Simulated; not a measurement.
# PbSe (Clausthalite): the gap up the ladder of methods, part 2 of 2

Aim: the gap of PbSe (Clausthalite) at several levels of theory on one structure, with the time that each takes.

Density functionals, hybrids and G0W0, plane waves, PAW. Known limits of the many-body steps: finite bands, screening cutoff and k mesh; no spin-orbit coupling in G0W0; band order with spin-orbit coupling not checked; large ε∞ on the G0W0 mesh.

So far. Step 6 (PBE0 on the 4×4×4 mesh): Over mesh and listed points the gap is 1.295 eV, direct, at k = (0.500, 0.500, 0.500). PBE0 against HSE06: 1.295 − 0.703 = +0.592 eV, with the same mesh, files and cutoff, and both edges at the same k points. Step 7 (DDH-PBE0 on the 4×4×4 mesh): Over mesh and listed points the gap is 0.466 eV, direct, at k = (0.500, 0.500, 0.500). DDH-PBE0 against PBE0: 0.466 − 1.295 = −0.829 eV, with the same mesh, files and cutoff, and both edges at the same k points.

In doubt: masses and optical values from hybrid runs of this build are listed as unsure (steps 9, 10), which bears on the screening that GW takes from such a start.

## Step 8: G0W0@PBE, 4×4×4 mesh, 368 empty bands, screening to 200 eV, PAW set soft_1 files

G0W0 replaces the xc potential by a self-energy built once from the orbitals of the start. Levels are corrected in the window of bands that the input names, at points of the mesh.

This step: G0W0 on PBE, plane waves, PAW; PAW set soft_1.

input.yaml reads:

```yaml
crystal:
  lattice:
    - [0.0, 3.06065, 3.06065]
    - [3.06065, 0.0, 3.06065]
    - [3.06065, 3.06065, 0.0]
  atoms:
    - { symbol: Pb, position: [0.0, 0.0, 0.0] }
    - { symbol: Se, position: [0.5, 0.5, 0.5] }
kpoints:
  mp_grid: { grid: [4, 4, 4] }
hamiltonian:
  xc: pbe
  pseudopotentials: { kind: paw, paw: { folder: soft_1 } }
scf:
  occupations: { method: fixed }
gw:
  n_empty_bands: 368
  ecut_chi: 200.0
  qp_bands: [v2, c2]
  qp_kpoints: band_edges
  screening: { model: contour_deformation }
```

Run with:

```
dft run input.yaml --threads 3 --pin off --max-ram 92160MiB --backend cuda --events-out ev --progress --plain --runs-dir out --devices 1 --max-vram 13GiB
```

Numbers of over 12 decimals in the logs are rounded to 6 here.

Log:

```text
GPUs: using 1 of 1 available (devices: 1).
[...]
GPU FFT provider: cuFFT
GPU libraries: cuBLAS 13.8.2, cuFFT 12.4.0, cuSOLVER 12.3.4
Crystal: 2 atoms, lattice volume = 57.342 Å³
Basis set: ecut = 420 eV, 1139 PW (Γ)
Bands: 19, of which v1, the nominal top of the filled ones, is band 15 counted from 1 (14 counted from 0)
Symmetry: 48 space group operations
[...]
k-points: 8 of 64
[...]
5    17     11.1384    -9.0292    -3.8047   -12.6959  0.7258    11.0023    11.0005  root
     7    14      4.7249   -15.6342     3.1349   -12.0609  0.6393     4.2533     4.2864  root ?
     7    15      8.1583   -17.3082     1.3912   -15.4367  0.7099     7.6244     7.6779  root ?
     7    16     10.8488    -8.6563    -3.8823   -12.4022  0.7309    10.7140    10.7124  root
     7    17     13.9029    -8.2665    -4.8196   -12.9111  0.6927    13.7313    13.7280  root
[key lines of the parts left out:]
SCF converged after 7 iterations
Free energy (F): -17379.022192 eV
Fermi energy:    8.952970 eV
```

It took 18 s on 1 × NVIDIA H100 80GB HBM3 (shared by 6 runs) with 3 threads of AMD EPYC 7R13 (Zen 3), shared host; peak memory 1.3 GiB; 23 s of CPU time.

Numbers from this step:

```
bands summed                                    : 383
RPA ε∞ on this mesh (eigenvalues)               : 108.1, 108.1, 108.1
plane waves in the screening matrix             : 339
G0W0 gap over the corrected points              : 0.5340 eV
k of the valence top                            : 0, 0, -0.5
k of the conduction bottom                      : 0, 0, -0.5
starting gap on the mesh                        : 0.2946 eV
Z at the valence top                            : 0.7239
Z at the conduction bottom                      : 0.7449
least direct G0W0 gap over the corrected points : 0.5340 eV
```

Over 3 of 8 irreducible mesh points the G0W0 gap is 0.534 eV, direct, at k = (0.000, 0.000, -0.500). The PBE gap of this run on the mesh is 0.295 eV. The two states that bound the G0W0 gap lie that far apart at the start, so the correction of the gap is 0.534 − 0.295 = +0.239 eV. The program marks 6 of the 12 corrected levels as in doubt (Σc rises), among them the valence top.

## Step 9: G0W0@HSE06, 4×4×4 mesh, 171 empty bands, screening to 120 eV, PAW set soft_1 files

This step: G0W0 on HSE06, plane waves, PAW; PAW set soft_1.

input.yaml, as its differences from that of step 8:

```diff
@@ -11,3 +11,3 @@
 hamiltonian:
-  xc: pbe
+  xc: hse06
   pseudopotentials: { kind: paw, paw: { folder: soft_1 } }
@@ -16,4 +16,4 @@
 gw:
-  n_empty_bands: 368
-  ecut_chi: 200.0
+  n_empty_bands: 171
+  ecut_chi: 120
   qp_bands: [v2, c2]
```

Log:

```text
GPUs: using 1 of 1 available (devices: 1).
[...]
GPU FFT provider: cuFFT
GPU libraries: cuBLAS 13.8.2, cuFFT 12.4.0, cuSOLVER 12.3.4
Crystal: 2 atoms, lattice volume = 57.342 Å³
Basis set: ecut = 420 eV, 1139 PW (Γ)
Bands: 19, of which v1, the nominal top of the filled ones, is band 15 counted from 1 (14 counted from 0)
Symmetry: 48 space group operations
[...]
k-points: 8 of 64
[...]
5    16     10.5187    -9.1407    -3.4427   -12.4685  0.7708    10.4043    10.4037  root
     5    17     11.3534    -8.7717    -3.6162   -12.2844  0.7687    11.2503    11.2499  root
     7    14      3.9080   -15.6458     2.8456   -12.8955  0.6816     4.0028     4.0034  root
     7    15      7.7256   -17.3080     1.3963   -15.8500  0.7507     7.6637     7.6639  root
     7    16     11.0879    -8.4426    -3.6990   -12.0249  0.7712    10.9717    10.9712  root
     7    17     14.3316    -7.8068    -4.4768   -12.0257  0.7340    14.0766    14.0737  root
[key lines of the parts left out:]
Free energy (F): -17384.016719 eV
Fermi energy:    8.684074 eV
```

Run time: 34 s. Hardware: 1 × NVIDIA H100 80GB HBM3 (shared by 6 runs) with 3 threads; peak memory 1.2 GiB; 33 s of CPU time.

Numbers from this step:

```
bands summed                                    : 186
RPA ε∞ on this mesh (eigenvalues)               : 24.15, 24.15, 24.15
plane waves in the screening matrix             : 169
G0W0 gap over the corrected points              : 0.6533 eV
k of the valence top                            : 0, 0, -0.5
k of the conduction bottom                      : 0, 0, -0.5
starting gap on the mesh                        : 0.7029 eV
Z at the valence top                            : 0.7645
Z at the conduction bottom                      : 0.7824
least direct G0W0 gap over the corrected points : 0.6533 eV
```

Over 3 of 8 irreducible mesh points the G0W0 gap is 0.653 eV, direct, at k = (0.000, 0.000, -0.500). The HSE06 gap of this run on the mesh is 0.703 eV. The two states that bound the G0W0 gap lie that far apart at the start, so the correction of the gap is 0.653 − 0.703 = −0.050 eV. G0W0@HSE06 against G0W0@PBE with 186 bands (a further run, in the table below): 0.653 − 0.434 = +0.219 eV, with the same mesh, files and cutoffs, and both edges at the same k points.

## Step 10: G0W0@PBE0, 4×4×4 mesh, 171 empty bands, screening to 120 eV, PAW set soft_1 files

This step: G0W0 on PBE0, plane waves, PAW; PAW set soft_1.

input.yaml, as its differences from that of step 9:

```diff
@@ -11,3 +11,3 @@
 hamiltonian:
-  xc: hse06
+  xc: pbe0
   pseudopotentials: { kind: paw, paw: { folder: soft_1 } }
```

Log:

```text
GPUs: using 1 of 1 available (devices: 1).
[...]
GPU FFT provider: cuFFT
GPU libraries: cuBLAS 13.8.2, cuFFT 12.4.0, cuSOLVER 12.3.4
Crystal: 2 atoms, lattice volume = 57.342 Å³
Basis set: ecut = 420 eV, 1139 PW (Γ)
Bands: 19, of which v1, the nominal top of the filled ones, is band 15 counted from 1 (14 counted from 0)
Symmetry: 48 space group operations
[...]
k-points: 8 of 64
[...]
5    16     10.8227    -9.0739    -3.3742   -12.1165  0.7986    10.4930    10.4912  root
     5    17     11.6776    -8.7429    -3.5252   -11.9390  0.7965    11.3502    11.3484  root
     7    14      3.4874   -15.6414     2.6637   -13.3156  0.7176     3.8216     3.8252  root
     7    15      7.4140   -17.3226     1.3143   -16.1674  0.7779     7.5727     7.5731  root
     7    16     11.4041    -8.4225    -3.6079   -11.6969  0.7987    11.0723    11.0705  root
     7    17     14.7111    -7.7624    -4.3319   -11.5973  0.7676    14.2196    14.2141  root
[key lines of the parts left out:]
Free energy (F): -17380.903400 eV
Fermi energy:    8.382415 eV
```

Run time: 33 s. Hardware: 1 × NVIDIA H100 80GB HBM3 (shared by 6 runs) with 3 threads; peak memory 1.2 GiB; 31 s of CPU time.

This step gave:

```yaml
bands_summed: 186
rpa_eps_infinity_on_this_mesh_eigenvalues: 15.76, 15.76, 15.76
plane_waves_in_the_screening_matrix: 169
g0w0_gap_over_the_corrected_points: 0.8109 eV
k_of_the_valence_top: 0, 0, -0.5
k_of_the_conduction_bottom: 0, 0, -0.5
starting_gap_on_the_mesh: 1.295 eV
z_at_the_valence_top: 0.7909
z_at_the_conduction_bottom: 0.8079
least_direct_g0w0_gap_over_the_corrected_points: 0.8109 eV
```

Over 3 of 8 irreducible mesh points the G0W0 gap is 0.811 eV, direct, at k = (0.000, 0.000, -0.500). The PBE0 gap of this run on the mesh is 1.295 eV. The two states that bound the G0W0 gap lie that far apart at the start, so the correction of the gap is 0.811 − 1.295 = −0.484 eV. G0W0@PBE0 against G0W0@HSE06 with 186 bands: 0.811 − 0.653 = +0.158 eV, with the same mesh, files and cutoffs, and both edges at the same k points. The program's warnings for this run: coarse exchange mesh.

## Step 11: Gap and time by level

Each gap is the least one over the points named; times are wall times on shared hosts, not benchmarks. A G0W0 time includes the run's own self-consistent start. Runs with listed points see these and the mesh alone, so an edge that moves elsewhere is missed. Rows marked * are further runs, not shown as steps, whose inputs differ from the G0W0 step on the same start in the columns given; solver thresholds can differ too. Rows marked ? have an edge level that the program doubts. Symmetry makes (0.500, 0.500, 0.500) and (0.000, 0.000, -0.500) one point.

| level | mesh | files, cutoff | bands summed, screening | points | gap (eV) | valence top | conduction bottom | least direct gap (eV) | time |
| --- | --- | --- | --- | --- | --- | --- | --- | --- | --- |
| LDA | 6×6×6 | soft_1 PAW, 420 eV | - | mesh and listed points | 0.191 | (0.500, 0.500, 0.500) | (0.500, 0.500, 0.500) | 0.191 | 11 s |
| PBE | 6×6×6 | soft_1 PAW, 420 eV | - | mesh and path | 0.295 | (0.500, 0.500, 0.500) | (0.500, 0.500, 0.500) | 0.295 | 7.7 s |
| PBE+SOC | 6×6×6 | soft_1 PAW, 420 eV | - | mesh and listed points | 0.190 | (0.500, 0.500, 0.500) | (0.500, 0.500, 0.500) | 0.190 | 9.4 s |
| HSE06 | 4×4×4 | soft_1 PAW, 420 eV | - | mesh and listed points | 0.703 | (0.500, 0.500, 0.500) | (0.500, 0.500, 0.500) | 0.703 | 20 s |
| PBE0 | 4×4×4 | soft_1 PAW, 420 eV | - | mesh and listed points | 1.295 | (0.500, 0.500, 0.500) | (0.500, 0.500, 0.500) | 1.295 | 16 s |
| DDH-PBE0 | 4×4×4 | soft_1 PAW, 420 eV | - | mesh and listed points | 0.466 | (0.500, 0.500, 0.500) | (0.500, 0.500, 0.500) | 0.466 | 41 s |
| G0W0@PBE* | 4×4×4 | soft_1 PAW, 420 eV | 75, 60 eV | 3 of 8 irreducible mesh points | 0.288 | (0.000, 0.000, -0.500) | (0.000, 0.000, -0.500) | 0.288 | 9.7 s |
| G0W0@PBE* | 4×4×4 | soft_1 PAW, 420 eV | 186, 120 eV | 3 of 8 irreducible mesh points | 0.434 | (0.000, 0.000, -0.500) | (0.000, 0.000, -0.500) | 0.434 | 14 s |
| G0W0@PBE? | 4×4×4 | soft_1 PAW, 420 eV | 383, 200 eV | 3 of 8 irreducible mesh points | 0.534 | (0.000, 0.000, -0.500) | (0.000, 0.000, -0.500) | 0.534 | 18 s |
| G0W0@HSE06 | 4×4×4 | soft_1 PAW, 420 eV | 186, 120 eV | 3 of 8 irreducible mesh points | 0.653 | (0.000, 0.000, -0.500) | (0.000, 0.000, -0.500) | 0.653 | 34 s |
| G0W0@PBE0 | 4×4×4 | soft_1 PAW, 420 eV | 186, 120 eV | 3 of 8 irreducible mesh points | 0.811 | (0.000, 0.000, -0.500) | (0.000, 0.000, -0.500) | 0.811 | 33 s |

## Step 12: What came out

```
LDA, over mesh and listed points                                 : 0.191 eV
PBE, over mesh and path                                          : 0.295 eV
PBE+SOC, over mesh and listed points                             : 0.190 eV
HSE06, over mesh and listed points                               : 0.703 eV
PBE0, over mesh and listed points                                : 1.295 eV
DDH-PBE0, over mesh and listed points                            : 0.466 eV
G0W0@PBE (383 bands, 4×4×4), over 3 of 8 irreducible mesh points : 0.534 eV
G0W0@HSE06, over 3 of 8 irreducible mesh points                  : 0.653 eV
G0W0@PBE0, over 3 of 8 irreducible mesh points                   : 0.811 eV
known limits                                                     : finite bands, screening cutoff and k mesh; no spin-orbit coupling in G0W0; band order with spin-orbit coupling not checked; large ε∞ on the G0W0 mesh
```

The rows run from 0.190 eV (PBE+SOC) to 1.295 eV (PBE0). They differ in mesh, bands and screening cutoff of G0W0 and the points over which the gap was sought as well as in level, so only pairs that share these are like for like. PBE+SOC against PBE: 0.190 − 0.295 = −0.105 eV, with the same mesh, set of files (read in its fully relativistic form for the spin-orbit run) and cutoff, and both edges at the same k points. The spin-orbit run sees mesh and listed points alone, so its gap is an upper bound: the coupling can move an edge off these points, and the change over the zone, its sign included where it is small, is not known. PBE0 against HSE06: 1.295 − 0.703 = +0.592 eV, with the same mesh, files and cutoff, and both edges at the same k points. DDH-PBE0 against PBE0: 0.466 − 1.295 = −0.829 eV, with the same mesh, files and cutoff, and both edges at the same k points. G0W0@HSE06 against G0W0@PBE with 186 bands: 0.653 − 0.434 = +0.219 eV, with the same mesh, files and cutoffs, and both edges at the same k points. G0W0@PBE0 against G0W0@HSE06 with 186 bands: 0.811 − 0.653 = +0.158 eV, with the same mesh, files and cutoffs, and both edges at the same k points. The dielectric-dependent hybrid took 0.045 of exact exchange, against 0.25 in PBE0. G0W0@PBE (383 bands, 4×4×4) moves the gap of its own start on the mesh by 0.534 − 0.295 = +0.239 eV, between the same two levels. Both edges that PBE shows over mesh and path lie at k points where levels were corrected. Levels at other points were not corrected, so a lower G0W0 gap elsewhere in the zone is not ruled out. G0W0@HSE06 moves the gap of its own start on the mesh by 0.653 − 0.703 = −0.050 eV, between the same two levels. Both edges that HSE06 shows over mesh and listed points lie at k points where levels were corrected. Levels at other points were not corrected, so a lower G0W0 gap elsewhere in the zone is not ruled out. G0W0@PBE0 moves the gap of its own start on the mesh by 0.811 − 1.295 = −0.484 eV, between the same two levels. Both edges that PBE0 shows over mesh and listed points lie at k points where levels were corrected. Levels at other points were not corrected, so a lower G0W0 gap elsewhere in the zone is not ruled out. What spin-orbit coupling does to the G0W0 levels was not computed, so no sum with the G0W0 gap is formed. For G0W0@PBE: from 75 bands and 60 eV to 383 bands and 200 eV the gap moves by 0.534 − 0.288 = +0.246 eV (rung by rung 0.288, 0.434, 0.534 eV); bands and screening cutoff rise together, so their parts are not told apart. An edge row is in doubt in the run with 383 bands, so no limit is drawn and it is not known. The other G0W0 rows are shown at one basis each (186 bands), so their distance from the limit is not known here. For G0W0@PBE (383 bands, 4×4×4): the program marks 6 of the 12 corrected levels as in doubt (Σc rises), among them the valence top. For G0W0@PBE0: the program's warnings for this run: coarse exchange mesh. The G0W0 runs are scalar-relativistic. With heavy atoms and a narrow start gap, spin-orbit coupling can change the order of the bands at the edges; the order was not checked, and the scalar-relativistic G0W0 gap may be a model value. The largest eigenvalue of the RPA ε∞ is large: 108 in G0W0@PBE (4×4×4, 383 bands), 108 in G0W0@PBE (4×4×4, 75 bands) and 108 in G0W0@PBE (4×4×4, 186 bands). A perturbation-theory run of this series on PBE, not shown as a step (6×6×6 (response on 1000 points) mesh, soft_1 PAW), gives 22.1, so a mesh with so large a value overstates the long-range screening, which bears on the G0W0 gap by an amount not known here. No pair of G0W0 runs that differ in the mesh alone is shown (4×4×4 is a supercell whose nearest images lie 17 Å apart), so the error from the mesh is not known here. G0W0@PBE runs of this series with other atomic data on the same mesh, not shown as steps, give 0.404 eV (hard PAW, 580 eV, 190 bands, screening to 120 eV; the table's row with the same empty bands and screening cutoff has 0.434 eV); where bands and cutoffs differ too, the part of the files is not isolated.

[Paths, hosts, dates, memory and timing lines, banners, echoed tables and standing remarks are left out of the program output.]

[Logs are printed without paths, hosts, clocks, repeated set-up lines and the standing remarks that a program may print on its own settings, such as how far it seeks lower states.]

[Runs of the session that timed out or met a known fault of the program may be left out.]

[Cells called generated may have been cut or substituted from an entry of the Crystallography Open Database or the Materials Project.]

[Hosts, paths, dates, database ids (printed as entryN), source tags and the programs' standing remarks are cut or masked in the printed files.]

[Where an RPA ε∞ is given, it is that of the G0W0 mesh and is not shown converged in it. Names of k-points follow the symmetry that the program found, which can be lower than the space group named. Band edges on a path are those of the sampled points; other points can move an edge, and change direct to indirect where valleys lie close.]

[Hybrid gaps are those of their k-mesh and are not shown converged in it.]
